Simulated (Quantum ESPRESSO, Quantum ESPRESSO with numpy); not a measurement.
# Strain and the band edges of LiF, part 2 of 2

Wanted: volume and shear deformation potentials of LiF, with elastic constants from the same runs. The cell was relaxed beforehand at this level; its volume lies 5.3 % under that of the starting entry.

Quantum ESPRESSO 7.5; DFT LDA, scalar-relativistic, plane waves, PseudoDojo stringent norm-conserving pseudopotentials.

So far. Step 2 (Ground state): At this level the gap is 7.87 eV on the k-mesh of the self-consistent run, which can miss the band edges. Step 3 (Effective masses): The refined gap is 7.873 eV, within a few meV of the value on the ground-state mesh.

## 13. Strained cell: along z, +1 %

The input, bands.in:

```
&CONTROL
  verbosity = 'high'
  calculation   = 'bands'
  prefix        = 'x'
  outdir        = './tmp'
  pseudo_dir    = './pseudo'
/
&SYSTEM
  nbnd = 17
  ibrav       = 0
  nat         = 4
  ntyp        = 2
  ecutwfc     = 96.0
  occupations = 'fixed'
/
&ELECTRONS
  diago_full_acc = .true.
  diago_thr_init = 1.0d-9
  conv_thr         = 1.0d-10
  mixing_beta      = 0.7
  electron_maxstep = 100
/
ATOMIC_SPECIES
 Li      6.9400  Li.upf
 F      18.9984  F.upf
CELL_PARAMETERS angstrom
     3.028926639    0.000000000    0.000000000
    -1.514463319    2.623127416    0.000000000
     0.000000000    0.000000000    4.695446051
ATOMIC_POSITIONS crystal
 Li     0.333333333   0.666666667   0.382750012
 Li     0.666666667   0.333333333   0.882750012
 F      0.333333333   0.666666667   0.992247988
 F      0.666666667   0.333333333   0.492247988
K_POINTS crystal
 2
   0.000000000  0.000000000  0.000000000 1
   0.000000000  0.000000000  0.000000000 1
```

Started as:

```console
> OMP_NUM_THREADS=1 mpirun -n 4 pw.x -nk 4 -in bands.in > bands.out
```

It took 1.1 s on 4 MPI ranks of Arm Neoverse V1, shared host; peak memory 0.31 GiB; 4.2 s of CPU time.

From the highest filled level of the list; bands 1 to 10 are filled. Levels at the listed points:

```tsv
k1	k2	k3	band 8 (eV)	band 9 (eV)	band 10 (eV)	band 11 (eV)	band 12 (eV)	band 13 (eV)
0	0	0	-0.2052	-0.2052	0	7.844	12.18	15.63
0	0	0	-0.2052	-0.2052	0	7.844	12.18	15.63
```

## 14. Ground state of the strained cell: along z, -1 %

The cell differs from the one that the last finished run ended in (c 4.695 → 4.602 Å).

The input, relax.in:

```
&CONTROL
  calculation   = 'relax'
  prefix        = 'x'
  outdir        = './tmp'
  pseudo_dir    = './pseudo'
  tprnfor       = .true.
  tstress       = .true.
  forc_conv_thr = 1.5d-04
  etot_conv_thr = 1.0d-06
  nstep         = 40
/
&SYSTEM
  ibrav       = 0
  nat         = 4
  ntyp        = 2
  ecutwfc     = 96.0
  occupations = 'fixed'
  nbnd        = 12
/
&ELECTRONS
  conv_thr         = 1.0d-10
  mixing_beta      = 0.7
  electron_maxstep = 100
/
&IONS
/
ATOMIC_SPECIES
 Li      6.9400  Li.upf
 F      18.9984  F.upf
CELL_PARAMETERS angstrom
     3.028926639    0.000000000    0.000000000
    -1.514463319    2.623127416    0.000000000
     0.000000000    0.000000000    4.602466921
ATOMIC_POSITIONS crystal
 Li     0.333333333   0.666666667   0.384222858
 Li     0.666666667   0.333333333   0.884222858
 F      0.333333333   0.666666667   0.990775142
 F      0.666666667   0.333333333   0.490775142
K_POINTS automatic
 6 6 4 0 0 0
```

Started as:

```console
> OMP_NUM_THREADS=1 mpirun -n 4 pw.x -nk 4 -in relax.in > relax.out
```

It took 18 s on 4 MPI ranks; peak memory 0.31 GiB; 73 s of CPU time.

## 15. Strained cell: along z, -1 %

Changes to bands.in since step 13:

```diff
@@ -28,8 +28,8 @@
     -1.514463319    2.623127416    0.000000000
-     0.000000000    0.000000000    4.695446051
+     0.000000000    0.000000000    4.602466921
 ATOMIC_POSITIONS crystal
- Li     0.333333333   0.666666667   0.382750012
- Li     0.666666667   0.333333333   0.882750012
- F      0.333333333   0.666666667   0.992247988
- F      0.666666667   0.333333333   0.492247988
+ Li     0.333333333   0.666666667   0.385807484
+ Li     0.666666667   0.333333333   0.885807484
+ F      0.333333333   0.666666667   0.989190516
+ F      0.666666667   0.333333333   0.489190516
 K_POINTS crystal
```

Started as:

```console
> OMP_NUM_THREADS=1 mpirun -n 4 pw.x -nk 4 -in bands.in > bands.out
```

Wall time 1.1 s (4 MPI ranks); peak memory 0.31 GiB.

From the highest filled level of the list; bands 1 to 10 are filled. Levels at the listed points:

```tsv
k1	k2	k3	band 8 (eV)	band 9 (eV)	band 10 (eV)	band 11 (eV)	band 12 (eV)	band 13 (eV)
0	0	0	-0.2833	-0.2833	0	7.902	12.4	15.88
0	0	0	-0.2833	-0.2833	0	7.902	12.4	15.88
```

## 16. Deformation potentials

Levels of different cells share no zero. Differences between bands need none; single edges are taken against the potential at the nuclei and a deep semicore band.

This step: DFT LDA, scalar-relativistic, plane waves, PseudoDojo stringent norm-conserving pseudopotentials (Quantum ESPRESSO with numpy post-processing).

This step gave:

* modulus for uniform scaling (Voigt): 65.7 GPa
* conduction volume potential: -3.328 eV, from the deepest semicore band
* valence volume potential: 2.274 eV, from the deepest semicore band
* longitudinal constants: 95.4, 95.4, 66.4 GPa, along x, y and z of the run's Cartesian frame, ions relaxed
* effective acoustic potentials: 3.46, 2.69 eV, electrons and holes, as the scattering model takes them: the volume part, with a shear part where a uniaxial potential or b and d were obtained; below cubic symmetry the r.m.s. over the strain directions that were run, each counted once
* bulk modulus: 62.6 GPa
* volume deformation potential of the gap: -5.602 eV, dE_gap/dlnV
* pressure coefficient of the gap: 71.1 meV/GPa

Central differences at +-0.01; hydro per unit volume strain; mean over a degenerate set; potential at the nuclei: smooth potential under a Gaussian of 0.2 Å, mean over atoms; neither reference gives absolute potentials. Deformation, by row:

```tsv
strain	band	point	kx (Å⁻¹)	ky (Å⁻¹)	kz (Å⁻¹)	dE/d(strain), from the electrostatic potential at the nuclei (eV)	the same from the deepest semicore band (eV)	lowest branch less the mean (eV)	highest branch less the mean (eV)
hydro	conduction	Γ	0	0	0	-4.458	-3.328	-	-
hydro	valence	Γ	0	0	0	1.143	2.274	-	-
xx	conduction	Γ	0	0	0	-4.375	-3.119	-	-
xx	valence	Γ	0	0	0	2.457	3.713	-	-
zz	conduction	Γ	0	0	0	-4.653	-3.779	-	-
zz	valence	Γ	0	0	0	-1.723	-0.849	-	-
```

One per cent more volume, by uniform scaling, moves the gap of 7.87 eV by -56 meV.

## 17. Outcome

```json
{
  "modulus for uniform scaling (Voigt)": "65.7 GPa",
  "conduction volume potential": "-3.328 eV, from the deepest semicore band",
  "valence volume potential": "2.274 eV, from the deepest semicore band",
  "longitudinal constants": "95.4, 95.4, 66.4 GPa, along x, y and z of the run's Cartesian frame, ions relaxed",
  "effective acoustic potentials": "3.46, 2.69 eV, electrons and holes, as the scattering model takes them: the volume part, with a shear part where a uniaxial potential or b and d were obtained; below cubic symmetry the r.m.s. over the strain directions that were run, each counted once",
  "bulk modulus": "62.6 GPa",
  "volume deformation potential of the gap": "-5.602 eV, dE_gap/dlnV",
  "pressure coefficient of the gap": "71.1 meV/GPa"
}
```

The gap changes by -5.60 eV per unit of uniform volume strain, and by 71 meV per GPa of hydrostatic pressure. Uniform shrinking of the cell opens the gap. Pressure strains the axes unevenly, so the pressure coefficient follows from the strain along each axis and is not the volume potential over the bulk modulus. Differences between bands need no reference. Shifts of a single edge depend on the reference, and neither one used here is absolute. Below cubic symmetry pressure strains the axes unequally, so the pressure coefficient is built from the potentials along the axes and differs from −a/B.

[Launcher and loader lines and one remark on files are left out of these logs.]

[Logs are printed without paths, hosts, clocks, repeated set-up lines and the standing remarks that a program may print on its own settings, such as how far it seeks lower states.]

[Hosts, paths, dates, database ids (printed as entryN), source tags and the programs' standing remarks are cut or masked in the printed files.]
